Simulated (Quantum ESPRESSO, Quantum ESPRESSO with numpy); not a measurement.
## K2Se: polar coupling, polarons and model mobilities

Wanted: Fröhlich constants, polaron energies and a first estimate of mobilities in K2Se. The cell was relaxed beforehand at this level; its volume lies 10.2 % under that of the starting entry.

Calculated with Quantum ESPRESSO 7.5; DFT LDA, scalar-relativistic, plane waves, GBRV ultrasoft pseudopotentials.

Report form: the programs' logs are mostly left out.

## (1) Set-up

Symmetry: Fm-3m, No. 225, cubic system. Conventional cell: a = 7.407 Å, b = 7.407 Å, c = 7.407 Å, α = 90.00°, β = 90.00°, γ = 90.00°. Nearest to K lie 4 Se at 3.21 Å. Nearest to Se lie 8 K at 3.21 Å. Farther neighbours and most contacts between anions are not listed.

## (2) Ground state

The self-consistent density of the unstrained cell, on which its band runs build.

File scf.in:

```
 &control
    calculation='scf',
    prefix='x',
    outdir='./tmp',
    pseudo_dir='./pseudo',
    tprnfor=.true.,
    tstress=.true.,
 /
 &system
    ibrav=0,
    nat=3,
    ntyp=2,
    ecutwfc=40.0,
    ecutrho=240.0,
    occupations='fixed',
    nbnd=14,
 /
 &electrons
    conv_thr=1.0d-12,
    mixing_beta=0.7,
    electron_maxstep=100,
 /
ATOMIC_SPECIES
 K      39.0983  K.upf
 Se     78.9710  Se.upf
CELL_PARAMETERS angstrom
     0.000000000    3.703401391    3.703401391
     3.703401391    0.000000000    3.703401391
     3.703401391    3.703401391    0.000000000
ATOMIC_POSITIONS crystal
 K      0.250000000   0.250000000   0.250000000
 K      0.750000000   0.750000000   0.750000000
 Se     0.000000000   0.000000000   0.000000000
K_POINTS automatic
 6 6 6 0 0 0
```

Run with:

```bash
OMP_NUM_THREADS=1 mpirun -n 4 pw.x -nk 4 -in scf.in > scf.out
```

Run time: 13 s. Hardware: 4 MPI ranks of Arm Neoverse V2, shared host; peak memory 0.1 GiB.

Numbers from this step:

```yaml
free_energy: -2141.0226 eV
energy_per_atom: -713.6742 eV
volume_per_atom: 33.86 Å³
pressure: -0.4020 GPa
gap_on_the_ground_state_mesh: 2.110 eV
```

At this level the gap is 2.11 eV on the k-mesh of the self-consistent run, which can miss the band edges.

## (3) Effective masses

Central differences along 13 directions give the curvature at each extremum. Two step lengths are used, which the caption names.

File bands.in:

```
 &control
  verbosity = 'high'
    calculation='bands',
    prefix='x',
    outdir='./tmp',
    pseudo_dir='./pseudo',
 /
 &system
  nbnd = 21
    ibrav=0,
    nat=3,
    ntyp=2,
    ecutwfc=40.0,
    ecutrho=240.0,
    occupations='fixed',
 /
 &electrons
  diago_full_acc = .true.
  diago_thr_init = 1.0d-9
    conv_thr=1.0d-12,
    mixing_beta=0.7,
    electron_maxstep=100,
 /
ATOMIC_SPECIES
 K      39.0983  K.upf
 Se     78.9710  Se.upf
CELL_PARAMETERS angstrom
     0.000000000    3.703401391    3.703401391
     3.703401391    0.000000000    3.703401391
     3.703401391    3.703401391    0.000000000
ATOMIC_POSITIONS crystal
 K      0.250000000   0.250000000   0.250000000
 K      0.750000000   0.750000000   0.750000000
 Se     0.000000000   0.000000000   0.000000000
K_POINTS crystal
 106
   0.000000000  0.000000000  0.000000000 1
   0.000000000  0.004715317  0.004715317 1
   0.004715317  0.000000000  0.004715317 1
   0.004715317  0.004715317  0.000000000 1
   0.003334233  0.003334233  0.006668465 1
  -0.003334233  0.003334233  0.000000000 1
   0.003334233  0.006668465  0.003334233 1
  -0.003334233  0.000000000  0.003334233 1
      [... 98 more points cut here ...]
```

Run with:

```bash
OMP_NUM_THREADS=1 mpirun -n 4 pw.x -nk 4 -in bands.in > bands.out
```

Elapsed: 55 s, on 4 MPI ranks; peak memory 0.09 GiB; 3.6 min of CPU time.

This step gave:

```yaml
gap: 2.11 eV
least_direct_gap_at_the_extrema: 2.359 eV
```

Principal masses from central differences at 0.008 and 0.03 1/Å; none where several bands meet, where no mass tensor could be fitted or where the gap at the point is too small for a parabola; 0.04 and 0.08 1/Å away from Γ, extrapolated to zero step, since the plane-wave count jumps with k. Band extrema:

| band | point | k1 | k2 | k3 | valleys in the zone | degeneracy | E - E_VBM (eV) | direct gap there (eV) | m1 (m_e) | m2 (m_e) | m3 (m_e) | DOS mass of one valley (m_e) | conductivity mass (m_e) | non-parabolicity (1/eV) |
| --- | --- | --- | --- | --- | --- | --- | --- | --- | --- | --- | --- | --- | --- | --- |
| conduction | Γ | 0 | 0 | 0 | 1 | 1 | 2.11 | 2.359 | 0.301 | 0.301 | 0.301 | 0.301 | 0.301 | - |
| valence | X | 0 | 0.5 | 0.5 | 3 | 2 | 0 | 3.173 | - | - | - | - | - | - |

The refined gap is 2.110 eV, within a few meV of the value on the ground-state mesh.

## (4) Deformation potentials

Levels of different cells share no zero. Differences between bands need none; single edges are taken against the potential at the nuclei and a deep semicore band.

This step: DFT LDA, scalar-relativistic, plane waves, GBRV ultrasoft pseudopotentials (Quantum ESPRESSO with numpy post-processing).

This step gave:

| Quantity | Value |
| --- | --- |
| bulk modulus | 21.8 GPa |
| conduction volume potential | -0.594 eV, from the deepest semicore band |
| valence volume potential | 1.453 eV, from the deepest semicore band |
| C11 | 35.2 GPa |
| C12 | 14.8 GPa |
| C44 | 8.8 GPa |
| effective acoustic potentials | 0.59 eV, electrons, as the scattering model takes them: the volume part, with a shear part where a uniaxial potential or b and d were obtained; below cubic symmetry the r.m.s. over the strain directions that were run, each counted once |
| volume deformation potential of the gap | -2.048 eV, dE_gap/dlnV |
| pressure coefficient of the gap | 93.8 meV/GPa |

Central differences at +-0.01; hydro per unit volume strain; trig: xy = yz = xz; mean over a degenerate set; potential at the nuclei: smooth potential under a Gaussian of 0.2 Å, mean over atoms; neither reference gives absolute potentials. Deformation, by row:

| strain | band | point | kx (Å⁻¹) | ky (Å⁻¹) | kz (Å⁻¹) | dE/d(strain), from the electrostatic potential at the nuclei (eV) | the same from the deepest semicore band (eV) | lowest branch less the mean (eV) | highest branch less the mean (eV) |
| --- | --- | --- | --- | --- | --- | --- | --- | --- | --- |
| hydro | conduction | Γ | 0 | 0 | 0 | -0.53 | -0.594 | - | - |
| hydro | valence | X | -0.848 | 0 | 0 | 1.517 | 1.453 | 0 | 0 |
| zz | conduction | Γ | 0 | 0 | 0 | -0.528 | -0.596 | - | - |
| zz | valence | X | -0.848 | 0 | 0 | 1.015 | 0.948 | -0.298 | 0.298 |
| zz | valence | X | 0 | 0 | -0.848 | 2.524 | 2.457 | 0 | 0 |
| trig | conduction | Γ | 0 | 0 | 0 | -0.02 | -0.023 | - | - |
| trig | valence | X | -0.848 | 0 | 0 | -0.012 | -0.015 | -2.143 | 2.143 |

One per cent more volume, by uniform scaling, moves the gap of 2.11 eV by -20 meV.

## (5) Zone-centre phonons and dielectric response

The response to fields and displacements at Γ gives ε∞, the Born charges and the optical modes.

This step: DFT LDA, scalar-relativistic, plane waves, GBRV ultrasoft pseudopotentials (Quantum ESPRESSO 7.5).

File ph.in:

```
phonons
 &inputph
    prefix='x',
    outdir='./tmp',
    fildyn='g.dyn',
    tr2_ph=1.0d-16,
    epsil=.true.,
 /
0.000000000 0.000000000 0.000000000
```

scf.in is that of step 2.

Run with:

```bash
OMP_NUM_THREADS=1 mpirun -n 4 ph.x -nk 4 -in ph.in > ph.out
```

Run time: 3 min. Hardware: 4 MPI ranks; peak memory 0.21 GiB.

ε∞:

```
3.45 0.00 0.00
0.00 3.45 0.00
0.00 0.00 3.45
```

Born charge (rows field, columns displacement), before the sum rule (e), principal values of the symmetric part by kind of site:

| atom | atoms with these values | low | middle | high | mean |
| --- | --- | --- | --- | --- | --- |
| K1 | 2 | 0.91 | 0.91 | 0.91 | 0.91 |
| Se3 | 1 | -1.85 | -1.85 | -1.85 | -1.85 |

In full for K1:

```
0.91 0.00 0.00
0.00 0.91 0.00
0.00 0.00 0.91
```

Normalised displacements of the dynamical-matrix file; no sum rule. The modes at Γ (shares of kinetic energy by element, %):

| mode | frequency (cm⁻¹) | symmetry | K % | Se % |
| --- | --- | --- | --- | --- |
| 1 | 2.7 | T_1u G_15 G_4- I | 50 | 50 |
| 2 | 2.7 | T_1u G_15 G_4- I | 50 | 50 |
| 3 | 2.7 | T_1u G_15 G_4- I | 50 | 50 |
| 4 | 130.5 | T_2g G_25' G_5+ R | 100 | 0 |
| 5 | 130.5 | T_2g G_25' G_5+ R | 100 | 0 |
| 6 | 130.5 | T_2g G_25' G_5+ R | 100 | 0 |
| 7 | 138.6 | T_1u G_15 G_4- I | 50 | 50 |
| 8 | 138.6 | T_1u G_15 G_4- I | 50 | 50 |
| 9 | 138.6 | T_1u G_15 G_4- I | 50 | 50 |

Displacements in mode 5 (130.5 cm⁻¹), the largest set to 1:
```
K1   0.88  1.00  0.63
K2  -0.88 -1.00 -0.63
Se3  0.00  0.00  0.00
```

Displacements in mode 8 (138.6 cm⁻¹), the largest set to 1:
```
K1   1.00  0.91  0.00
K2   1.00  0.91  0.00
Se3 -0.99 -0.90  0.00
```

The ε∞ is isotropic, 3.45. Mean Born charge (rows field, columns displacement), before the sum rule: K1 0.91, Se3 -1.85 e.

## (6) Modes, infrared intensities and the static constant

The dynamical matrix is diagonalised with the sum rule, and the modes' dipoles give the ionic part of the static constant.

File dynmat.in:

```
 &input
    fildyn='g.dyn',
    asr='simple',
    fileig='dynmat.eig',
    lperm=.true.,
 /
```

Run with:

```bash
dynmat.x -in dynmat.in > dynmat.out
```

Elapsed: 0.47 s, on 1 thread; peak memory 0.21 GiB.

Unit eigenvectors of the mass-weighted matrix after the sum rule; no LO-TO term. The modes at Γ (shares of kinetic energy by element, %):

| mode | frequency (cm⁻¹) | symmetry | K % | Se % |
| --- | --- | --- | --- | --- |
| 1 | 0.0 | T_1u G_15 G_4- I | 50 | 50 |
| 2 | 0.0 | T_1u G_15 G_4- I | 50 | 50 |
| 3 | 0.0 | T_1u G_15 G_4- I | 50 | 50 |
| 4 | 130.4 | T_2g G_25' G_5+ R | 100 | 0 |
| 5 | 130.4 | T_2g G_25' G_5+ R | 100 | 0 |
| 6 | 130.4 | T_2g G_25' G_5+ R | 100 | 0 |
| 7 | 138.5 | T_1u G_15 G_4- I | 50 | 50 |
| 8 | 138.5 | T_1u G_15 G_4- I | 50 | 50 |
| 9 | 138.5 | T_1u G_15 G_4- I | 50 | 50 |

Each mode apart, no LO-TO term. Lines of the infrared spectrum (strongest = 100):

| position (cm⁻¹) | lines merged | label | IR intensity, relative |
| --- | --- | --- | --- |
| 130 | 3 | T_2g G_25' G_5+ R | 0.0 |
| 139 | 3 | T_1u G_15 G_4- I | 100 |

ε₀ (ions relaxed, fixed cell):

```
5.63 0.00 0.00
0.00 5.63 0.00
0.00 0.00 5.63
```

The highest mode in this list at Γ, 138.5 cm⁻¹, has its largest share on K (50 % of the kinetic energy). The strongest infrared line lies at 139 cm⁻¹ (T_1u G_15 G_4- I).

## (7) Zone-centre modes with the field of longitudinal waves

File dynmat.in:

```
 &input
    fildyn='g.dyn',
    asr='simple',
    fileig='dynmat.eig',
    q(1)=1.0,
    q(2)=0.0,
    q(3)=0.0,
 /
```

Run with:

```bash
dynmat.x -in dynmat.in > dynmat.out
```

It took 0.47 s on 1 thread; peak memory 0.21 GiB.

## (8) Models fed with these numbers

The masses and dielectric data now enter closed formulas: Feynman's polaron for polar coupling, and, with the potentials and the stiffness, relaxation times for acoustic, polar and impurity scattering.

This step: DFT LDA, scalar-relativistic, plane waves, GBRV ultrasoft pseudopotentials (Quantum ESPRESSO with numpy post-processing).

This step gave:

```yaml
electron_hydrogenic_level: 129 meV, effective-mass donor or acceptor, conductivity mass and static constant
electron_bohr_radius: 9.89 Å
```

Parabolic valleys; elastic rates added, polar scattering with in-scattering (Rode's ladder). Electrons at 300 K, model:

| n = N_ionised (cm^-3) | mobility (cm²/Vs) | \|S\| (uV/K) | conductivity (S/cm) | power factor (uW/cm K²) |
| --- | --- | --- | --- | --- |
| 1.00e15 | 89 | 935 | 0.0143 | 0.0125 |
| 1.00e16 | 87.5 | 739 | 0.14 | 0.0764 |
| 1.00e17 | 81.1 | 548 | 1.3 | 0.39 |
| 1.00e18 | 69.2 | 363 | 11.1 | 1.46 |
| 1.00e19 | 62.4 | 180 | 99.9 | 3.24 |
| 1.00e20 | 55.8 | 55 | 895 | 2.75 |

Isotropic Froehlich model, one effective LO mode; binding, v, w, mass and radius near 0 K, while the mobility takes v and w at 300 K. Polarons, by row:

| carrier | Froehlich alpha | alpha hw (meV) | Feynman binding energy (meV) | v | w | model mass v²/w² (band masses) | radius (Å) | Hellwarth mobility at 300 K (cm²/Vs) |
| --- | --- | --- | --- | --- | --- | --- | --- | --- |
| electron | 1.53 | 33.6 | 34.5 | 3.13 | 2.74 | 1.3 | 48.7 | 64.7 |
| hole | 7.88 | 173 | 210 | 7.46 | 1.39 | 28.6 | 3.01 | 0.0732 |

300 K, model. The mobility, electron, mobility by carriers:

| carriers (cm^-3) | mobility, electron, mobility (cm²/Vs) |
| --- | --- |
| 1.0e15 | 89 |
| 1.0e16 | 87.5 |
| 1.0e17 | 81.1 |
| 1.0e18 | 69.2 |
| 1.0e19 | 62.4 |
| 1.0e20 | 55.8 |

Models at n = N_ionised = 1e16 cm^-3; no intervalley or optical deformation scattering. The electron mobility by temperature; values in cm²/Vs:

| temperature (K) | Hellwarth polaron | acoustic | polar optical | impurity | total |
| --- | --- | --- | --- | --- | --- |
| 100 | 228 | 6.1e5 | 665 | 4240 | 462 |
| 150 | 122 | 3.4e5 | 238 | 6590 | 208 |
| 200 | 89.4 | 2.2e5 | 143 | 9140 | 135 |
| 300 | 64.7 | 1.2e5 | 89.4 | 14700 | 87.5 |
| 400 | 54 | 76900 | 71.3 | 20900 | 70.6 |
| 500 | 47.7 | 55000 | 61.9 | 27500 | 61.5 |
| 700 | 40.2 | 33200 | 51.5 | 41900 | 51.2 |

Models at n = N_ionised = 1e16 cm^-3; no intervalley or optical deformation scattering. Table of hole mobility, Hellwarth polaron by temperature:

| temperature (K) | hole mobility, Hellwarth polaron (cm²/Vs) |
| --- | --- |
| 100 | 0.279 |
| 150 | 0.114 |
| 200 | 0.0825 |
| 300 | 0.0732 |
| 400 | 0.0755 |
| 500 | 0.0785 |
| 700 | 0.0824 |

Formulas: α = (e²/4πε₀ħ)(1/ε∞ − 1/ε₀)√(m/2ħω) with the density-of-states mass of one valley; Feynman's variational v and w at temperature (Ōsaka), with Hellwarth's mobility on the conductivity mass; acoustic rate ∝ D² kT g(E)/C; Brooks–Herring impurities; elastic rates added at each energy, and the polar term solved with its in-scattering on Rode's ladder of energies E ± ħω; hydrogenic level 13.6 eV · m/ε₀² on the conductivity mass.

The models took:

| Property | Result |
| --- | --- |
| masses from | DFT LDA, scalar-relativistic, plane waves, GBRV ultrasoft pseudopotentials  |
| coupling from | DFT LDA, scalar-relativistic, plane waves, GBRV ultrasoft pseudopotentials  |
| ε∞ | 3.453  |
| ε static | 5.635  |
| LO energy | 21.94 meV, effective (Hellwarth-Biaggio B) |
| longitudinal modulus | 34.1 GPa |
| potential reference | deepest semicore band  |
| electron DOS mass | 0.301 m_e, one valley and band |
| electron conductivity mass | 0.301 m_e |
| electron valleys or bands | 1  |
| electron deformation potential | 0.59 eV (0.5 at least) |
| hole DOS mass | 7.97 m_e, one valley and band |
| hole conductivity mass | 10.9 m_e |
| hole valleys or bands | 6  |

## (9) Outcome

```json
{
  "electron polaron": "α = 1.53, binding 34.5 meV, Hellwarth mobility (polar modes) 64.7 cm²/Vs at 300 K",
  "hole polaron": "α = 7.88, binding 210 meV, Hellwarth mobility (polar modes) 0.0732 cm²/Vs at 300 K",
  "electron mobility, model, 300 K, 1e17 cm⁻³": "81.1 cm²/Vs",
  "electron hydrogenic level": "129 meV, effective-mass donor or acceptor, conductivity mass and static constant",
  "electron bohr radius": "9.89 Å"
}
```

What this shows: The electron couples with intermediate strength. The hole couples strongly (α over 6): the continuum model fails near the lattice spacing, and a small polaron is likely. No relaxation-time mobility is given for the hole: its polar coupling is too strong for a scattering picture. The continuum model cannot tell whether a carrier traps itself on a few atoms, as holes do in many halides and oxides. The polaron radius of the hole lies under the size of the cell, where the continuum picture fails. Two models stand side by side: the polaron model dresses the carrier and counts polar modes alone, while the relaxation-time model keeps the bare mass and adds acoustic and impurity scattering, so their mobilities need not agree. Hellwarth's formula also reads low where kT is well under the phonon energy, by about 3kT/2ħω. For electrons at 300 K and 1e16 cm⁻³ the polar optical scattering limits the model's mobility. These are closed-form models on parabolic, isotropic bands, good for trends. They leave out intervalley, optical deformation and piezoelectric scattering, so where polar coupling is weak the mobilities can be several times too high, for holes up to ten times. Semilocal functionals usually give gaps that are too small, and light masses that are too light along with them. Spin–orbit coupling is left out, which can shift and split bands of the heavier elements.

[Launcher and loader lines and one remark on files are left out of these logs.]

[Logs are printed without paths, hosts, clocks, repeated set-up lines and the standing remarks that a program may print on its own settings, such as how far it seeks lower states.]

[Hosts, paths, dates, database ids (printed as entryN), source tags and the programs' standing remarks are cut or masked in the printed files.]
